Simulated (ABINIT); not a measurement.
# Quasiparticle gap of BAs (F-43m) in ABINIT, part 2 of 3

Wanted: ground state, empty states, screening and self-energy for BAs (F-43m).

ABINIT 10.8.3; PBE and many-body steps on it, plane waves. Known limits of the many-body steps: not at the basis limit; screening head approximate; coarse k mesh.

So far. Step 2 (Ground state): The gap is indirect, with the least direct gap 1.86 eV higher.

## 3. Bands along the symmetry lines

Level of this step: DFT, PBE with spin-orbit coupling, plane waves, norm-conserving pseudopotentials (ABINIT).

Levels along a band path, at the cheap level, show where the edges lie and whether the meshes to come will hold them.

run.abi reads:

```
acell 3*1.0 Angstrom
rprim 
  -0.000000000000 2.388500000000 2.388500000000
  2.388500000000 -0.000000000000 2.388500000000
  2.388500000000 2.388500000000 -0.000000000000
ntypat 2
znucl 5 33
natom 2
typat 1 2
xred 
  0.000000000000 0.000000000000 0.000000000000
  0.250000000000 0.250000000000 0.250000000000
pp_dirpath "pseudos"
pseudos "B.upf, As.upf"
ecut 44
nspinor 2
iscf -2
irdden 1
kptopt 0
nkpt 26
kpt 
  0.00000000 0.00000000 0.00000000
  -0.12500000 -0.12500000 0.00000000
  -0.25000000 -0.25000000 0.00000000
  -0.37500000 -0.37500000 0.00000000
  -0.50000000 -0.50000000 0.00000000
  -0.46875000 -0.46875000 0.06250000
  -0.43750000 -0.43750000 0.12500000
  -0.40625000 -0.40625000 0.18750000
  -0.37500000 -0.37500000 0.25000000
  -0.37500000 0.00000000 0.37500000
  -0.28125000 0.00000000 0.28125000
  -0.18750000 0.00000000 0.18750000
  -0.09375000 0.00000000 0.09375000
  0.00000000 0.00000000 0.00000000
  0.00000000 0.00000000 0.12500000
  0.00000000 0.00000000 0.25000000
  0.00000000 0.00000000 0.37500000
  -0.00000000 -0.00000000 0.50000000
  -0.12500000 -0.06250000 0.43750000
  -0.25000000 -0.12500000 0.37500000
  -0.37500000 -0.18750000 0.31250000
  -0.50000000 -0.25000000 0.25000000
  -0.50000000 -0.31250000 0.18750000
  -0.50000000 -0.37500000 0.12500000
  -0.50000000 -0.43750000 0.06250000
  -0.50000000 -0.50000000 0.00000000
istwfk *1
nband 46
nbdbuf 10
tolwfr 1e-07
nstep 50
prtwf 0
prtvol 0
indata_prefix "in"
outdata_prefix "out"
tmpdata_prefix "tmp"
```

Command:

```console
> OMP_NUM_THREADS=1 mpirun -n 4 abinit run.abi > log
```

Numbers of over 12 decimals in the logs are rounded to 6 here.

Output:

```text
.Version 10.8.3 of ABINIT. v10.8.2 released Aug 2026.

 Symmetries : space group F-4 3 m (#216); Bravais cF (face-center cubic)
[... echo of the input left out ...]
== DATASET  1 ==================================================================
-   mpi_nproc: 4, omp_nthreads: 1 (-1 if OMP is not activated)

--- !DatasetInfo
iteration_state: {dtset: 1, }
dimensions: {natom: 2, nkpt: 26, mband: 46, nsppol: 1, nspinor: 2, nspden: 1, mpw: 2637, }
cutoff_energies: {ecut:  44.0, pawecutdg:  -1.0, }
electrons: {nelect:   2.60000000E+01, charge:   0.00000000E+00, occopt:   1.00000000E+00, tsmear:   1.00000000E-02, }

 Real(R)+Recip(G) space primitive vectors, cartesian coordinates (Bohr,Bohr^-1):
 R(1)=  0.0000000  4.5136109  4.5136109  G(1)= -0.1107761  0.1107761  0.1107761
 R(2)=  4.5136109  0.0000000  4.5136109  G(2)=  0.1107761 -0.1107761  0.1107761
 R(3)=  4.5136109  4.5136109  0.0000000  G(3)=  0.1107761  0.1107761 -0.1107761
 Unit cell volume ucvol=  1.8390873E+02 bohr^3
 Angles (23,13,12)=  6.00000000E+01  6.00000000E+01  6.00000000E+01 degrees

 getcut: wavevector=  0.0000  0.0000  0.0000  ngfft=  40  40  40
         ecut(hartree)=     44.000   => boxcut(ratio)=   2.09860

--- Pseudopotential description ------------------------------------------------
- B Generated using ONCVPSP code by D. R. Hamann
-  5.00000   3.00000  180423                  znucl, zion, pspdat
12 -101130 1 -1 1534                          pspcod,pspxc,lmax,lloc,mmax
     nproj     2     2     0     0
     spin-orbit psp
        nprojso     3     0     0
  pspatm : epsatm=    3.38928266
         --- l  ekb(1:nproj) -->
             0    1.234219    8.382062
             1   -3.719477   -0.867524
  spin-orbit 1    0.003240    0.000642   -0.000043
 pspatm: atomic psp has been read  and splines computed

- As Generated using ONCVPSP code by D. R. Hamann
- 33.00000  23.00000  180506                  znucl, zion, pspdat
12 -101130 2 -1 1358                          pspcod,pspxc,lmax,lloc,mmax
     nproj     2     2     2     0
     spin-orbit psp
        nprojso     4     3     0
  pspatm : epsatm=   24.77999478
         --- l  ekb(1:nproj) -->
             0   -2.349565    4.037528
[...]
spin-orbit 1    0.215873    0.096617   -0.000767   -0.000075
  spin-orbit 2    0.018130    0.013569   -0.000026
 pspatm: atomic psp has been read  and splines computed

--------------------------------------------------------------------------------

================================================================================
 prteigrs : about to open file out_EIG
 Non-SCF case, kpt    1 (  0.00000  0.00000  0.00000), residuals and eigenvalues=
  4.98E-08  7.22E-08  8.26E-09  2.68E-08  1.48E-08  7.33E-08  1.70E-08  5.42E-08
  6.73E-08  6.73E-08  4.52E-08  8.98E-08  6.15E-08  4.59E-08  9.87E-08  5.18E-08
  5.17E-08  9.41E-08  8.19E-08  6.12E-08  2.76E-08  2.16E-08  2.87E-08  6.69E-08
[...]
Non-SCF case, kpt    2 ( -0.12500 -0.12500  0.00000), residuals and eigenvalues=
[...]
8.5318E-01  8.5318E-01  9.1014E-01  9.1014E-01
 Non-SCF case, kpt    3 ( -0.25000 -0.25000  0.00000), residuals and eigenvalues=
[...]
9.3588E-01  9.3588E-01  9.8646E-01  9.8646E-01
[...]
Non-SCF case, kpt   25 ( -0.50000 -0.43750  0.06250), residuals and eigenvalues=
[...]
Non-SCF case, kpt   26 ( -0.50000 -0.50000  0.00000), residuals and eigenvalues=
[...]
--- !ResultsGS
iteration_state: {dtset: 1, }
comment   : Summary of ground state results
lattice_vectors:
- [ -0.0000000,   4.5136109,   4.5136109, ]
- [  4.5136109,  -0.0000000,   4.5136109, ]
- [  4.5136109,   4.5136109,  -0.0000000, ]
lattice_lengths: [   6.38321,    6.38321,    6.38321, ]
lattice_angles: [ 60.000,  60.000,  60.000, ] # degrees, (23, 13, 12)
lattice_volume:   1.8390873E+02
convergence: {deltae:  0.000E+00, res2:  0.000E+00, residm:  9.975E-08, diffor:  0.000E+00, }
etotal    :  -3.08150996E+02
entropy   :   0.00000000E+00
fermie    :   2.96606879E-01
cartesian_stress_tensor: null
pressure_GPa: null
xred      :
- [  0.0000E+00,   0.0000E+00,   0.0000E+00,  B]
- [  2.5000E-01,   2.5000E-01,   2.5000E-01, As]
cartesian_forces: null
force_length_stats: {min: null, max: null, mean: null, }

 Integrated electronic density in atomic spheres:
 ------------------------------------------------
 Atom  Sphere_radius  Integrated_density
[...]
================================================================================

 ----iterations are completed or convergence reached----

 Mean square residual over all n,k,spin=   44.673E-09; max=  99.754E-09
 reduced coordinates (array xred) for    2 atoms
       0.000000000000      0.000000000000      0.000000000000
       0.250000000000      0.250000000000      0.250000000000

 cartesian coordinates (angstrom) at end:
    1      0.000000     0.000000     0.000000
    2      1.194250     1.194250     1.194250
 length scales=  1.889726125908  1.889726125908  1.889726125908 bohr
              =  1.000000000000  1.000000000000  1.000000000000 angstroms
 prteigrs : about to open file out_EIG
 Eigenvalues (hartree) for nkpt=  26  k points:
 kpt#   1, nband= 46, wtk=  1.00000, kpt=  0.0000  0.0000  0.0000 (reduced coord)
[...]
kpt#   2, nband= 46, wtk=  1.00000, kpt= -0.1250 -0.1250  0.0000 (reduced coord)
[...]
kpt#   3, nband= 46, wtk=  1.00000, kpt= -0.2500 -0.2500  0.0000 (reduced coord)
[...]
kpt#  25, nband= 46, wtk=  1.00000, kpt= -0.5000 -0.4375  0.0625 (reduced coord)
[...]
0.97045    0.97523    1.04434    1.04514    1.04717    1.04748
 kpt#  26, nband= 46, wtk=  1.00000, kpt= -0.5000 -0.5000  0.0000 (reduced coord)
[...]
0.14684    0.14684    0.34751    0.34751    0.34776    0.34776    0.71011    0.71011
   0.71578    0.71578    0.76750    0.76750    0.92900    0.92900    0.95677    0.95677
   0.95887    0.95887    0.99247    0.99247    1.01724    1.01724

== END DATASET(S) ==============================================================
================================================================================

 -outvars: echo values of variables after computation  --------
            nband          46
             nkpt          26
          spgroup         216
 [... the other variables as echoed above ...]

 Calculation completed.
```

Elapsed: 33 s, on 4 MPI ranks of Arm Neoverse V1, shared host; peak memory 0.35 GiB.

This step gave:

- gap: 1.141 eV
- k of the valence top: 0, 0, 0
- k of the conduction bottom: -0.375, -0.375, 0
- least direct gap: 3.082 eV

The gap is 1.141 eV, −0.085 eV from the run before at this level.

Electronic bands along the path, in eV, zero at the top of the highest filled band:

```tsv
point	band 23	band 24	band 25	band 26	band 27	band 28	band 29	band 30
Γ	0.00	0.00	0.00	0.00	3.08	3.08	3.30	3.30
halfway	-2.83	-2.83	-2.70	-2.70	1.60	1.60	4.48	4.48
X	-4.21	-4.21	-4.08	-4.08	1.39	1.39	1.39	1.39
halfway	-5.00	-4.94	-3.99	-3.98	1.54	1.55	2.73	2.76
U	-6.06	-5.96	-3.55	-3.55	1.99	2.00	5.48	5.51
jump to K	-6.06	-5.96	-3.55	-3.55	1.99	2.00	5.48	5.51
halfway	-3.90	-3.80	-1.20	-1.20	3.91	3.93	4.84	4.85
Γ	0.00	0.00	0.00	0.00	3.08	3.08	3.30	3.30
halfway	-1.28	-1.28	-1.14	-1.14	3.01	3.01	4.54	4.54
L	-1.96	-1.96	-1.81	-1.81	2.64	2.64	4.70	4.70
halfway	-4.66	-4.58	-3.17	-3.10	3.91	3.92	4.67	4.77
W	-5.63	-5.48	-5.25	-5.24	5.20	5.21	5.88	5.88
halfway	-4.95	-4.85	-4.75	-4.73	2.81	2.86	2.95	2.95
X	-4.21	-4.21	-4.08	-4.08	1.39	1.39	1.39	1.39
```

## 4. Empty states on the mesh, 4×4×4 mesh, 160 bands

The sums over transitions need many empty states on a uniform mesh; this step solves for them.

run.abi reads:

```
acell 3*1.0 Angstrom
rprim 
  -0.000000000000 2.388500000000 2.388500000000
  2.388500000000 -0.000000000000 2.388500000000
  2.388500000000 2.388500000000 -0.000000000000
ntypat 2
znucl 5 33
natom 2
typat 1 2
xred 
  0.000000000000 0.000000000000 0.000000000000
  0.250000000000 0.250000000000 0.250000000000
pp_dirpath "pseudos"
pseudos "B.upf, As.upf"
ecut 44
nspinor 2
ngkpt 4 4 4
nshiftk 1
shiftk 0 0 0
kptopt 1
chksymbreak 0
iscf -2
irdden 1
istwfk *1
nband 160
nbdbuf 14
tolwfr 1e-09
nstep 60
prtvol 0
indata_prefix "in"
outdata_prefix "out"
tmpdata_prefix "tmp"
```

Output:

```text
.Version 10.8.3 of ABINIT. v10.8.2 released Aug 2026.

 Symmetries : space group F-4 3 m (#216); Bravais cF (face-center cubic)
[... echo of the input left out ...]
== DATASET  1 ==================================================================
-   mpi_nproc: 4, omp_nthreads: 1 (-1 if OMP is not activated)

--- !DatasetInfo
iteration_state: {dtset: 1, }
dimensions: {natom: 2, nkpt: 8, mband: 160, nsppol: 1, nspinor: 2, nspden: 1, mpw: 2637, }
cutoff_energies: {ecut:  44.0, pawecutdg:  -1.0, }
electrons: {nelect:   2.60000000E+01, charge:   0.00000000E+00, occopt:   1.00000000E+00, tsmear:   1.00000000E-02, }

 Real(R)+Recip(G) space primitive vectors, cartesian coordinates (Bohr,Bohr^-1):
 R(1)=  0.0000000  4.5136109  4.5136109  G(1)= -0.1107761  0.1107761  0.1107761
 R(2)=  4.5136109  0.0000000  4.5136109  G(2)=  0.1107761 -0.1107761  0.1107761
 R(3)=  4.5136109  4.5136109  0.0000000  G(3)=  0.1107761  0.1107761 -0.1107761
 Unit cell volume ucvol=  1.8390873E+02 bohr^3
 Angles (23,13,12)=  6.00000000E+01  6.00000000E+01  6.00000000E+01 degrees

 getcut: wavevector=  0.0000  0.0000  0.0000  ngfft=  40  40  40
         ecut(hartree)=     44.000   => boxcut(ratio)=   2.09860

--- Pseudopotential description ------------------------------------------------
- B Generated using ONCVPSP code by D. R. Hamann
-  5.00000   3.00000  180423                  znucl, zion, pspdat
12 -101130 1 -1 1534                          pspcod,pspxc,lmax,lloc,mmax
     nproj     2     2     0     0
     spin-orbit psp
        nprojso     3     0     0
  pspatm : epsatm=    3.38928266
         --- l  ekb(1:nproj) -->
             0    1.234219    8.382062
             1   -3.719477   -0.867524
  spin-orbit 1    0.003240    0.000642   -0.000043
 pspatm: atomic psp has been read  and splines computed

- As Generated using ONCVPSP code by D. R. Hamann
- 33.00000  23.00000  180506                  znucl, zion, pspdat
12 -101130 2 -1 1358                          pspcod,pspxc,lmax,lloc,mmax
     nproj     2     2     2     0
     spin-orbit psp
        nprojso     4     3     0
  pspatm : epsatm=   24.77999478
         --- l  ekb(1:nproj) -->
             0   -2.349565    4.037528
[...]
spin-orbit 1    0.215873    0.096617   -0.000767   -0.000075
  spin-orbit 2    0.018130    0.013569   -0.000026
 pspatm: atomic psp has been read  and splines computed

--------------------------------------------------------------------------------

================================================================================
 prteigrs : about to open file out_EIG
 Non-SCF case, kpt    1 (  0.00000  0.00000  0.00000), residuals and eigenvalues=
  4.58E-10  7.42E-10  3.58E-10  7.28E-10  4.32E-10  6.56E-10  3.90E-10  8.58E-10
  1.78E-10  2.73E-10  1.75E-10  2.91E-10  1.62E-10  2.89E-10  2.02E-10  3.59E-10
  2.53E-10  4.10E-10  4.92E-11  7.25E-10  8.15E-11  1.12E-10  1.99E-10  5.14E-10
[...]
-6.5218E+00 -6.5218E+00 -4.5652E+00 -4.5652E+00 -4.3806E+00 -4.3806E+00
 -4.3806E+00 -4.3806E+00 -1.0395E+00 -1.0395E+00 -1.0395E+00 -1.0395E+00
 -1.0131E+00 -1.0131E+00 -1.0127E+00 -1.0127E+00 -1.0127E+00 -1.0127E+00
[...]
3.6353E+00  3.6353E+00  3.7431E+00  3.7431E+00  3.8048E+00  3.8048E+00
  3.8052E+00  3.8052E+00  3.8052E+00  3.8052E+00  3.8781E+00  3.8781E+00
  3.8781E+00  3.8781E+00  3.8781E+00  3.8781E+00
 prteigrs : prtvol=0 or 1, do not print more k-points.

--- !ResultsGS
iteration_state: {dtset: 1, }
comment   : Summary of ground state results
lattice_vectors:
- [ -0.0000000,   4.5136109,   4.5136109, ]
- [  4.5136109,  -0.0000000,   4.5136109, ]
- [  4.5136109,   4.5136109,  -0.0000000, ]
lattice_lengths: [   6.38321,    6.38321,    6.38321, ]
lattice_angles: [ 60.000,  60.000,  60.000, ] # degrees, (23, 13, 12)
lattice_volume:   1.8390873E+02
convergence: {deltae:  0.000E+00, res2:  0.000E+00, residm:  9.956E-10, diffor:  0.000E+00, }
etotal    :  -3.08150996E+02
entropy   :   0.00000000E+00
fermie    :   2.96606879E-01
cartesian_stress_tensor: null
pressure_GPa: null
xred      :
- [  0.0000E+00,   0.0000E+00,   0.0000E+00,  B]
- [  2.5000E-01,   2.5000E-01,   2.5000E-01, As]
cartesian_forces: null
force_length_stats: {min: null, max: null, mean: null, }

 Integrated electronic density in atomic spheres:
 ------------------------------------------------
 Atom  Sphere_radius  Integrated_density
[...]
================================================================================

 ----iterations are completed or convergence reached----

 Mean square residual over all n,k,spin=   39.079E-11; max=  99.564E-11
 reduced coordinates (array xred) for    2 atoms
       0.000000000000      0.000000000000      0.000000000000
       0.250000000000      0.250000000000      0.250000000000

 cartesian coordinates (angstrom) at end:
    1      0.000000     0.000000     0.000000
    2      1.194250     1.194250     1.194250
 length scales=  1.889726125908  1.889726125908  1.889726125908 bohr
              =  1.000000000000  1.000000000000  1.000000000000 angstroms
 prteigrs : about to open file out_EIG
 Eigenvalues (hartree) for nkpt=   8  k points:
 kpt#   1, nband=160, wtk=  0.01563, kpt=  0.0000  0.0000  0.0000 (reduced coord)
[...]
3.63526    3.63526    3.74306    3.74306    3.80484    3.80484    3.80520    3.80520
   3.80520    3.80520    3.87814    3.87814    3.87814    3.87814    3.87814    3.87815
 prteigrs : prtvol=0 or 1, do not print more k-points.

== END DATASET(S) ==============================================================
================================================================================

 -outvars: echo values of variables after computation  --------
            nband         160
             nkpt           8
          spgroup         216
 [... the other variables as echoed above ...]

 Calculation completed.
```

It took 68 s on 4 MPI ranks; peak memory 0.39 GiB; 4.6 min of CPU time.

Numbers from this step:

```
gap                                                           : 1.385 eV
k of the valence top                                          : 0, 0, 0
k of the conduction bottom                                    : 0.5, 0.5, 0
least direct gap                                              : 3.082 eV
k points computed                                             : 8
lowest point of the top converged band, above the valence top : 83.4788 eV
```

On this mesh the gap is 1.385 eV. The earlier step found 1.226 eV, so this mesh misses an edge.

## 5. Screening, 4×4×4 mesh, 146 bands, screening to 182.3 eV

The RPA dielectric matrix is built and inverted for each q.

This step: RPA screening on PBE with spin-orbit coupling, plane waves, norm-conserving pseudopotentials.

run.abi, as its differences from that of step 4:

```diff
@@ -21,10 +21,11 @@
 chksymbreak 0
-iscf -2
-irdden 1
 istwfk *1
-nband 160
-nbdbuf 14
-tolwfr 1e-09
-nstep 60
-prtvol 0
+occopt 1
+irdwfk 1
+optdriver 3
+nband 146
+ecuteps 6.7
+inclvkb 0
+awtr 1
+symchi 1
 indata_prefix "in"
```

Output:

```text
.Version 10.8.3 of ABINIT. v10.8.2 released Aug 2026.

 Symmetries : space group F-4 3 m (#216); Bravais cF (face-center cubic)
[... echo of the input left out ...]
== DATASET  1 ==================================================================
-   mpi_nproc: 4, omp_nthreads: 1 (-1 if OMP is not activated)

--- !DatasetInfo
iteration_state: {dtset: 1, }
dimensions: {natom: 2, nkpt: 8, mband: 146, nsppol: 1, nspinor: 2, nspden: 1, mpw: 2637, }
cutoff_energies: {ecut:  44.0, pawecutdg:  -1.0, }
electrons: {nelect:   2.60000000E+01, charge:   0.00000000E+00, occopt:   1.00000000E+00, tsmear:   1.00000000E-02, }

 SCREENING: Calculation of the susceptibility and dielectric matrices

 Based on a program developped by R.W. Godby, V. Olevano, G. Onida, and L. Reining.
 Incorporated in ABINIT by V. Olevano, G.-M. Rignanese, and M. Torrent.
.Using double precision arithmetic ; gwpc =  8

[... cell and pseudopotentials left out ...]
--------------------------------------------------------------------------------

 ==== K-mesh for the wavefunctions ====
 Number of points in the irreducible wedge :     8
[... list of points left out ...]
 Together with 24 symmetry operations and time-reversal symmetry
 yields    64 points in the full Brillouin Zone.

 ==== Q-mesh for the screening function ====
 Number of points in the irreducible wedge :     8
[... list of points left out ...]
 Together with 24 symmetry operations and time-reversal symmetry
 yields    64 points in the full Brillouin Zone.

 setmesh: FFT mesh size selected  =    27x   27x   27
          total number of points  =        19683

 vcoul_init : cutoff-mode = AUXILIARY_FUNCTION
 q-points for optical limit:   1
     1)      0.000010    0.000020    0.000030

- screening: taking advantage of time-reversal symmetry
- Maximum band index for partially occupied states nbvw = 26
- Remaining bands to be divided among processors   nbcw = 120
- Number of bands treated by each node ~30

 Number of electrons calculated from density =   26.0000; Expected =   26.0000
 average of density, n =  0.141374
 r_s =    1.1908
 omega_plasma =   36.2695 [eV]

 calculating chi0 at frequencies [eV] :
  1    0.000000E+00    0.000000E+00
  2    0.000000E+00    3.626946E+01

--------------------------------------------------------------------------------
  q-point number  1        q = ( 0.000000, 0.000000, 0.000000) [r.l.u.]
--------------------------------------------------------------------------------
[... chi0 elements left out ...]
 For q-point:  0.000010 0.000020 0.000030
  dielectric constant =  17.1453
  dielectric constant without local fields =  18.7574

  Average fulfillment of the sum rule on Im[epsilon] for q-point    1 :     39.74  [%]
[... wings left out ...]
  q-point number  2        q = ( 0.250000, 0.000000, 0.000000) [r.l.u.]
--------------------------------------------------------------------------------
[... chi0 elements left out ...]
  Average fulfillment of the sum rule on Im[epsilon] for q-point    2 :     46.91  [%]

 [... 6 further q-points ...]
```

Run time: 2.1 min. Hardware: 4 MPI ranks; peak memory 1.5 GiB; 8.4 min of CPU time.

This step gave:

| Property | Result |
| --- | --- |
| ε∞ with local fields, on this mesh, along the program's q direction | 17.15 |
| the same without local fields | 18.76 |
| plasma frequency | 36.27 eV |
| plane waves in the screening matrix | 169 |

Local fields lower ε∞ by 9 %. On a Γ-centred mesh this coarse the value itself is usually too large, while a short band sum pulls it down.

(Part 2 of 3 ends here.)

[Paths, hosts, dates, memory and timing lines, banners, echoed tables and standing remarks are left out of the program output.]

[Logs are printed without paths, hosts, clocks, repeated set-up lines and the standing remarks that a program may print on its own settings, such as how far it seeks lower states.]

[Runs of the session that timed out or met a known fault of the program may be left out.]

[Hosts, paths, dates, database ids (printed as entryN), source tags and the programs' standing remarks are cut or masked in the printed files.]

[G0W0 gaps are taken among the corrected bands and points alone; a level outside them can change the order at an edge.]

[Where the unnamed code stands beside ABINIT at settings called matched, ABINIT's density can come from a denser mesh and the files from another edition; pairs whose starting gaps differed by over 0.03 eV were left out, so agreement reads better than it is.]
